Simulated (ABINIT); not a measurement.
# LuBi2O4Cl (P4/mmm): G0W0 on several meshes in ABINIT

Wanted: mesh dependence and cost of G0W0 for LuBi2O4Cl (P4/mmm).

Calculated with ABINIT 10.8.3; PBEsol and many-body steps on it, plane waves.

**1. Set-up**

The structure is tetragonal, space group P4/mmm (No. 123). The conventional cell has a = 3.823 Å, b = 3.823 Å, c = 8.856 Å, α = 90.00°, β = 90.00°, γ = 90.00°. Nearest to Lu lie 8 O at 2.34 Å. Bi has 4 O at 2.23 Å nearest. Nearest to Cl lie 8 Bi at 3.33 Å. O has 2 Bi at 2.23 Å and 2 Lu at 2.34 Å nearest. Farther neighbours and most contacts between anions are not listed.

The cell and positions come from the Crystallography Open Database and are kept as given unless a step says otherwise. Spin-orbit coupling is left out unless a step names it.

**2. Empty states on the mesh, 4×4×2 mesh, 235 bands**

This step: ABINIT 10.8.3; DFT, PBEsol, plane waves, norm-conserving pseudopotentials.

The sums over transitions need many empty states on a uniform mesh; this step solves for them.

Contents of run.abi:

```
acell 3*1.0 Angstrom
rprim 
  3.823200000000 0.000000000000 0.000000000000
  0.000000000000 3.823200000000 0.000000000000
  0.000000000000 0.000000000000 8.856000000000
ntypat 4
znucl 71 83 17 8
natom 8
typat 1 2 2 3 4 4 4 4
xred 
  0.000000000000 0.000000000000 0.000000000000
  0.500000000000 0.500000000000 0.719300000000
  0.500000000000 0.500000000000 0.280700000000
  0.000000000000 0.000000000000 0.500000000000
  0.500000000000 0.000000000000 0.848000000000
  0.000000000000 0.500000000000 0.848000000000
  0.500000000000 0.000000000000 0.152000000000
  0.000000000000 0.500000000000 0.152000000000
pp_dirpath "pseudos"
pseudos "Lu.upf, Bi.upf, Cl.upf, O.upf"
ecut 46
ngkpt 4 4 2
nshiftk 1
shiftk 0 0 0
kptopt 1
chksymbreak 0
iscf -2
irdden 1
istwfk *1
nband 235
nbdbuf 20
tolwfr 1e-09
nstep 60
prtvol 0
indata_prefix "in"
outdata_prefix "out"
tmpdata_prefix "tmp"
```

Started as:

```console
OMP_NUM_THREADS=1 mpirun -n 8 abinit run.abi > log
```

Numbers of over 12 decimals in the logs are rounded to 6 here.

The program printed:

```text
.Version 10.8.3 of ABINIT. v10.8.2 released Aug 2026.

 Symmetries : space group P4/m m m (#123); Bravais tP (primitive tetrag.)
[... echo of the input left out ...]
== DATASET  1 ==================================================================
-   mpi_nproc: 8, omp_nthreads: 1 (-1 if OMP is not activated)
-    --> not optimal distribution: autoparal keyword recommended in input file <--

--- !DatasetInfo
iteration_state: {dtset: 1, }
dimensions: {natom: 8, nkpt: 12, mband: 235, nsppol: 1, nspinor: 1, nspden: 1, mpw: 13080, }
cutoff_energies: {ecut:  46.0, pawecutdg:  -1.0, }
[...]
2.51117    2.51351    2.52863    2.53930    2.53930    2.58011    2.58910    2.61211
   2.61211    2.61372    2.61372    2.64823    2.65004    2.65106    2.65868    2.67898
   2.70837    2.70910    2.71118
 prteigrs : prtvol=0 or 1, do not print more k-points.

== END DATASET(S) ==============================================================
================================================================================

 -outvars: echo values of variables after computation  --------
            nband         235
             nkpt          12
          spgroup         123
 [... the other variables as echoed above ...]

 Calculation completed.
```

It took 10 min on 8 MPI ranks of Arm Neoverse N1, shared host; peak memory 1.3 GiB.

This step gave:

```
gap                                                           : 1.089 eV
k of the valence top                                          : 0.5, 0.5, 0
k of the conduction bottom                                    : 0, 0, 0
least direct gap                                              : 1.474 eV
k points computed                                             : 12
lowest point of the top converged band, above the valence top : 62.1187 eV
```

On this mesh the gap is 1.089 eV.

The density comes from a self-consistent run that is not shown.

**3. Screening, 4×4×2 mesh, 113 bands, screening to 98 eV**

The RPA dielectric matrix is built and inverted for each q.

This step: RPA screening on PBEsol, plane waves, norm-conserving pseudopotentials.

run.abi: that of step 2 with these lines changed.

```diff
@@ -26,10 +26,11 @@
 chksymbreak 0
-iscf -2
-irdden 1
 istwfk *1
-nband 235
-nbdbuf 20
-tolwfr 1e-09
-nstep 60
-prtvol 0
+occopt 1
+irdwfk 1
+optdriver 3
+nband 113
+ecuteps 3.6
+inclvkb 2
+awtr 1
+symchi 1
 indata_prefix "in"
```

The program printed:

```text
.Version 10.8.3 of ABINIT. v10.8.2 released Aug 2026.

 Symmetries : space group P4/m m m (#123); Bravais tP (primitive tetrag.)
[... echo of the input left out ...]
== DATASET  1 ==================================================================
-   mpi_nproc: 8, omp_nthreads: 1 (-1 if OMP is not activated)

--- !DatasetInfo
iteration_state: {dtset: 1, }
dimensions: {natom: 8, nkpt: 12, mband: 113, nsppol: 1, nspinor: 1, nspden: 1, mpw: 13080, }
cutoff_energies: {ecut:  46.0, pawecutdg:  -1.0, }
electrons: {nelect:   8.60000000E+01, charge:   0.00000000E+00, occopt:   1.00000000E+00, tsmear:   1.00000000E-02, }

 SCREENING: Calculation of the susceptibility and dielectric matrices

 Based on a program developped by R.W. Godby, V. Olevano, G. Onida, and L. Reining.
 Incorporated in ABINIT by V. Olevano, G.-M. Rignanese, and M. Torrent.
.Using double precision arithmetic ; gwpc =  8

[... cell and pseudopotentials left out ...]
--------------------------------------------------------------------------------

 ==== K-mesh for the wavefunctions ====
 Number of points in the irreducible wedge :    12
[... list of points left out ...]
 Together with 16 symmetry operations and time-reversal symmetry
 yields    32 points in the full Brillouin Zone.

 ==== Q-mesh for the screening function ====
 Number of points in the irreducible wedge :    12
[... list of points left out ...]
 Together with 16 symmetry operations and time-reversal symmetry
 yields    32 points in the full Brillouin Zone.

 setmesh: FFT mesh size selected  =    30x   30x   72
          total number of points  =        64800

 vcoul_init : cutoff-mode = AUXILIARY_FUNCTION
 q-points for optical limit:   1
     1)      0.000010    0.000020    0.000030

- screening: taking advantage of time-reversal symmetry
- Maximum band index for partially occupied states nbvw = 43
- Remaining bands to be divided among processors   nbcw = 70
- Number of bands treated by each node ~8

 Number of electrons calculated from density =   86.0000; Expected =   86.0000
 average of density, n =  0.098449
 r_s =    1.3435
 omega_plasma =   30.2664 [eV]

 calculating chi0 at frequencies [eV] :
  1    0.000000E+00    0.000000E+00
  2    0.000000E+00    3.026640E+01

--------------------------------------------------------------------------------
  q-point number  1        q = ( 0.000000, 0.000000, 0.000000) [r.l.u.]
--------------------------------------------------------------------------------
[... chi0 elements left out ...]
 For q-point:  0.000010 0.000020 0.000030
  dielectric constant =   5.9214
  dielectric constant without local fields =   6.6577

  Average fulfillment of the sum rule on Im[epsilon] for q-point    1 :     45.26  [%]
[... wings left out ...]
  q-point number  2        q = ( 0.250000, 0.000000, 0.000000) [r.l.u.]
--------------------------------------------------------------------------------
[... chi0 elements left out ...]
  Average fulfillment of the sum rule on Im[epsilon] for q-point    2 :     52.62  [%]

 [... 10 further q-points ...]
```

Run time: 5.2 min. Hardware: 8 MPI ranks; peak memory 7.9 GiB.

This step gave:

| Quantity | Value |
| --- | --- |
| ε∞ with local fields, on this mesh, along the program's q direction | 5.921 |
| the same without local fields | 6.658 |
| plasma frequency | 30.27 eV |
| plane waves in the screening matrix | 267 |

Local fields lower ε∞ by 11 %. On a Γ-centred mesh this coarse the value itself is usually too large, while a short band sum pulls it down.

**4. 4×4×2**

The self-energy is evaluated for the states that the input lists, and the levels follow from it, in one-shot runs by the linearised quasiparticle equation.

This step: G0W0 on PBEsol, plane waves, norm-conserving pseudopotentials.

run.abi: that of step 3 with these lines changed.

```diff
@@ -29,8 +29,17 @@
 irdwfk 1
-optdriver 3
+optdriver 4
 nband 113
+gwcalctyp 0
+ecutsigx 46
+symsigma 1
+nkptgw 2
+kptgw 
+  0.5000000000 0.5000000000 0.0000000000
+  0.0000000000 0.0000000000 0.0000000000
+bdgw 
+  42 45
+  41 45
 ecuteps 3.6
-inclvkb 2
-awtr 1
-symchi 1
+irdscr 1
+ppmodel 1
 indata_prefix "in"
```

The program printed:

```text
.Version 10.8.3 of ABINIT. v10.8.2 released Aug 2026.

 Symmetries : space group P4/m m m (#123); Bravais tP (primitive tetrag.)
[... echo of the input left out ...]
== DATASET  1 ==================================================================
-   mpi_nproc: 8, omp_nthreads: 1 (-1 if OMP is not activated)

--- !DatasetInfo
iteration_state: {dtset: 1, }
dimensions: {natom: 8, nkpt: 12, mband: 113, nsppol: 1, nspinor: 1, nspden: 1, mpw: 13080, }
cutoff_energies: {ecut:  46.0, pawecutdg:  -1.0, }
electrons: {nelect:   8.60000000E+01, charge:   0.00000000E+00, occopt:   1.00000000E+00, tsmear:   1.00000000E-02, }

 SIGMA: Calculation of the GW corrections

 Based on a program developped by R.W. Godby, V. Olevano, G. Onida, and L. Reining.
 Incorporated in ABINIT by V. Olevano, G.-M. Rignanese, and M. Torrent.
.Using double precision arithmetic ; gwpc =  8

[... cell and pseudopotentials left out ...]
--------------------------------------------------------------------------------

 ==== K-mesh for the wavefunctions ====
 Number of points in the irreducible wedge :    12
[... list of points left out ...]
 Together with 16 symmetry operations and time-reversal symmetry
 yields    32 points in the full Brillouin Zone.

 ==== Q-mesh for screening function ====
 Number of points in the irreducible wedge :    12
[... list of points left out ...]
 Together with 16 symmetry operations and time-reversal symmetry
 yields    32 points in the full Brillouin Zone.

 vcoul_init : cutoff-mode = AUXILIARY_FUNCTION
 q-points for optical limit:   1
     1)      0.000010    0.000020    0.000030
 setmesh: FFT mesh size selected  =    45x   45x  108
          total number of points  =       218700

 Number of electrons calculated from density =   86.0000; Expected =   86.0000
 average of density, n =  0.098449
 r_s =    1.3435
 omega_plasma =   30.2664 [eV]

 === KS Band Gaps ===
  >>>> For spin  1
   Minimum direct gap =   1.4738 [eV], located at k-point      :   0.0000  0.0000  0.0000
   Fundamental gap    =   1.0891 [eV], Top of valence bands at :   0.5000  0.5000  0.0000
                                       Bottom of conduction at :   0.0000  0.0000  0.0000
 SIGMA fundamental parameters:
 PLASMON POLE MODEL  1
 number of plane-waves for SigmaX                12987
 number of plane-waves for SigmaC and W            267
 number of plane-waves for wavefunctions         12987
 number of bands                                   113
 number of independent spin polarizations            1
 number of spinorial components                      1
 number of k-points in IBZ                          12
 number of q-points in IBZ                          12
 number of symmetry operations                      16
 number of k-points in BZ                           32
 number of q-points in BZ                           32
 number of frequencies for dSigma/dE                 9
 frequency step for dSigma/dE [eV]                0.25
 number of omega for Sigma on real axis              0
 max omega for Sigma on real axis  [eV]           0.00
 zcut for avoiding poles [eV]                     0.10

 EPSILON^-1 parameters (SCR file):
 dimension of the eps^-1 matrix on file            267
 dimension of the eps^-1 matrix used               267
 number of plane-waves for wavefunctions         12987
 number of bands                                   113
 number of q-points in IBZ                          12
 number of frequencies                               2
 number of real frequencies                          1
 number of imag frequencies                          1

 matrix elements of self-energy operator (all in [eV])

 Perturbative Calculation

--- !SelfEnergy_ee
iteration_state: {dtset: 1, }
kpoint     : [   0.500,    0.500,    0.000, ]
spin       : 1
KS_gap     :    3.651
QP_gap     :    4.019
Delta_QP_KS:    0.368
data: !SigmaeeData |
     Band     E0 <VxcDFT>   SigX SigC(E0)      Z dSigC/dE  Sig(E)    E-E0       E
       42   4.544 -20.267 -24.608   4.765   0.774  -0.292 -19.939   0.328   4.872
       43   5.369 -22.597 -27.351   5.567   0.778  -0.286 -21.965   0.632   6.001
       44   9.020 -13.637 -10.026  -2.402   0.827  -0.209 -12.637   1.000  10.020
       45   9.020 -13.637 -10.026  -2.402   0.827  -0.209 -12.637   1.000  10.020

--- !SelfEnergy_ee
iteration_state: {dtset: 1, }
kpoint     : [   0.000,    0.000,    0.000, ]
spin       : 1
KS_gap     :    1.474
QP_gap     :    1.641
Delta_QP_KS:    0.167
data: !SigmaeeData |
     Band     E0 <VxcDFT>   SigX SigC(E0)      Z dSigC/dE  Sig(E)    E-E0       E
       41   4.581 -21.759 -26.667   5.471   0.775  -0.290 -21.323   0.436   5.017
       42   4.581 -21.759 -26.667   5.471   0.775  -0.290 -21.323   0.436   5.017
       43   4.985 -19.901 -23.631   4.151   0.788  -0.270 -19.569   0.332   5.316
       44   6.458 -11.579  -8.544  -2.443   0.843  -0.187 -11.080   0.499   6.957
       45   9.198 -12.684  -9.281  -2.619   0.836  -0.196 -12.029   0.655   9.853

== END DATASET(S) ==============================================================
================================================================================

 -outvars: echo values of variables after computation  --------
           etotal      0.0000000000E+00
            nband         113
             nkpt          12
          spgroup         123
 [... the other variables as echoed above ...]

 Calculation completed.
```

Run time: 28 s. Hardware: 8 MPI ranks; peak memory 4 GiB.

This step gave:

```yaml
g0w0_gap_on_the_points_computed: 0.9560 eV
starting_gap_on_the_mesh: 1.089 eV
k_of_the_valence_top: 0.5, 0.5, 0
k_of_the_conduction_bottom: 0, 0, 0
z_at_the_valence_top: 0.778
z_at_the_conduction_bottom: 0.843
least_direct_g0w0_gap_on_the_computed_points: 1.641 eV
```

The gap on the mesh goes from 1.09 eV to 0.96 eV, a correction of −0.13 eV.

**5. Empty states on the mesh, 2×2×1 mesh, 123 bands**

This step: DFT, PBEsol, plane waves, norm-conserving pseudopotentials.

run.abi: that of step 4 with these lines changed.

```diff
@@ -21,3 +21,3 @@
 ecut 46
-ngkpt 4 4 2
+ngkpt 2 2 1
 nshiftk 1
@@ -26,20 +26,10 @@
 chksymbreak 0
+iscf -2
+irdden 1
 istwfk *1
-occopt 1
-irdwfk 1
-optdriver 4
-nband 113
-gwcalctyp 0
-ecutsigx 46
-symsigma 1
-nkptgw 2
-kptgw 
-  0.5000000000 0.5000000000 0.0000000000
-  0.0000000000 0.0000000000 0.0000000000
-bdgw 
-  42 45
-  41 45
-ecuteps 3.6
-irdscr 1
-ppmodel 1
+nband 123
+nbdbuf 10
+tolwfr 1e-09
+nstep 60
+prtvol 0
 indata_prefix "in"
```

Started as:

```console
OMP_NUM_THREADS=2 mpirun -n 3 abinit run.abi > log
```

The program printed:

```text
.Version 10.8.3 of ABINIT. v10.8.2 released Aug 2026.

 Symmetries : space group P4/m m m (#123); Bravais tP (primitive tetrag.)
[... echo of the input left out ...]
== DATASET  1 ==================================================================
-   mpi_nproc: 3, omp_nthreads: 2 (-1 if OMP is not activated)

--- !DatasetInfo
iteration_state: {dtset: 1, }
dimensions: {natom: 8, nkpt: 3, mband: 123, nsppol: 1, nspinor: 1, nspden: 1, mpw: 13050, }
cutoff_energies: {ecut:  46.0, pawecutdg:  -1.0, }
[...]
1.33562    1.34671    1.34788    1.36234    1.36234    1.39606    1.40608    1.40608
   1.40673    1.40673    1.43474    1.46776    1.46776    1.49967    1.51082    1.52976
   1.55062    1.56334    1.57080
 prteigrs : prtvol=0 or 1, do not print more k-points.

== END DATASET(S) ==============================================================
================================================================================

 -outvars: echo values of variables after computation  --------
            nband         123
             nkpt           3
          spgroup         123
 [... the other variables as echoed above ...]

 Calculation completed.
```

The job ended after 86 s (3 MPI ranks; peak memory 0.41 GiB).

Numbers from this step:

```
gap                                                           : 1.089 eV
k of the valence top                                          : 0.5, 0.5, 0
k of the conduction bottom                                    : 0, 0, 0
least direct gap                                              : 1.474 eV
k points computed                                             : 3
lowest point of the top converged band, above the valence top : 31.36 eV
```

On this mesh the gap is 1.089 eV.

**6. Screening, 2×2×1 mesh, 113 bands, screening to 98 eV**

This step: RPA screening on PBEsol, plane waves, norm-conserving pseudopotentials.

run.abi: that of step 5 with these lines changed.

```diff
@@ -26,10 +26,11 @@
 chksymbreak 0
-iscf -2
-irdden 1
 istwfk *1
-nband 123
-nbdbuf 10
-tolwfr 1e-09
-nstep 60
-prtvol 0
+occopt 1
+irdwfk 1
+optdriver 3
+nband 113
+ecuteps 3.6
+inclvkb 2
+awtr 1
+symchi 1
 indata_prefix "in"
```

Started as:

```console
OMP_NUM_THREADS=1 mpirun -n 8 abinit run.abi > log
```

The program printed:

```text
.Version 10.8.3 of ABINIT. v10.8.2 released Aug 2026.

 Symmetries : space group P4/m m m (#123); Bravais tP (primitive tetrag.)
[... echo of the input left out ...]
== DATASET  1 ==================================================================
-   mpi_nproc: 8, omp_nthreads: 1 (-1 if OMP is not activated)

--- !DatasetInfo
iteration_state: {dtset: 1, }
dimensions: {natom: 8, nkpt: 3, mband: 113, nsppol: 1, nspinor: 1, nspden: 1, mpw: 13050, }
cutoff_energies: {ecut:  46.0, pawecutdg:  -1.0, }
electrons: {nelect:   8.60000000E+01, charge:   0.00000000E+00, occopt:   1.00000000E+00, tsmear:   1.00000000E-02, }

 SCREENING: Calculation of the susceptibility and dielectric matrices

 Based on a program developped by R.W. Godby, V. Olevano, G. Onida, and L. Reining.
 Incorporated in ABINIT by V. Olevano, G.-M. Rignanese, and M. Torrent.
.Using double precision arithmetic ; gwpc =  8

[... cell and pseudopotentials left out ...]
--------------------------------------------------------------------------------

 ==== K-mesh for the wavefunctions ====
 Number of points in the irreducible wedge :     3
[... list of points left out ...]
 Together with 16 symmetry operations and time-reversal symmetry
 yields     4 points in the full Brillouin Zone.

 ==== Q-mesh for the screening function ====
 Number of points in the irreducible wedge :     3
[... list of points left out ...]
 Together with 16 symmetry operations and time-reversal symmetry
 yields     4 points in the full Brillouin Zone.

 setmesh: FFT mesh size selected  =    30x   30x   72
          total number of points  =        64800

 vcoul_init : cutoff-mode = AUXILIARY_FUNCTION
 q-points for optical limit:   1
     1)      0.000010    0.000020    0.000030

- screening: taking advantage of time-reversal symmetry
- Maximum band index for partially occupied states nbvw = 43
- Remaining bands to be divided among processors   nbcw = 70
- Number of bands treated by each node ~8

 Number of electrons calculated from density =   86.0000; Expected =   86.0000
 average of density, n =  0.098449
 r_s =    1.3435
 omega_plasma =   30.2664 [eV]

 calculating chi0 at frequencies [eV] :
  1    0.000000E+00    0.000000E+00
  2    0.000000E+00    3.026640E+01

--------------------------------------------------------------------------------
  q-point number  1        q = ( 0.000000, 0.000000, 0.000000) [r.l.u.]
--------------------------------------------------------------------------------
[... chi0 elements left out ...]
 For q-point:  0.000010 0.000020 0.000030
  dielectric constant =   9.0620
  dielectric constant without local fields =   9.9991

  Average fulfillment of the sum rule on Im[epsilon] for q-point    1 :     45.13  [%]
[... wings left out ...]
  q-point number  2        q = ( 0.500000, 0.000000, 0.000000) [r.l.u.]
--------------------------------------------------------------------------------
[... chi0 elements left out ...]
  Average fulfillment of the sum rule on Im[epsilon] for q-point    2 :     45.94  [%]

 [... 1 further q-points ...]
```

Run time: 45 s. Hardware: 8 MPI ranks; peak memory 3.7 GiB; 6 min of CPU time.

This step gave:

- ε∞ with local fields, on this mesh, along the program's q direction: 9.062
- the same without local fields: 9.999
- plasma frequency: 30.27 eV
- plane waves in the screening matrix: 267

(Part 1 of 2 ends here.)

[Paths, hosts, dates, memory and timing lines, banners, echoed tables and standing remarks are left out of the program output.]

[Logs are printed without paths, hosts, clocks, repeated set-up lines and the standing remarks that a program may print on its own settings, such as how far it seeks lower states.]

[Runs of the session that timed out or met a known fault of the program may be left out.]

[Hosts, paths, dates, database ids (printed as entryN), source tags and the programs' standing remarks are cut or masked in the printed files.]

[G0W0 gaps are taken among the corrected bands and points alone; a level outside them can change the order at an edge.]

[Where the unnamed code stands beside ABINIT at settings called matched, ABINIT's density can come from a denser mesh and the files from another edition; pairs whose starting gaps differed by over 0.03 eV were left out, so agreement reads better than it is.]
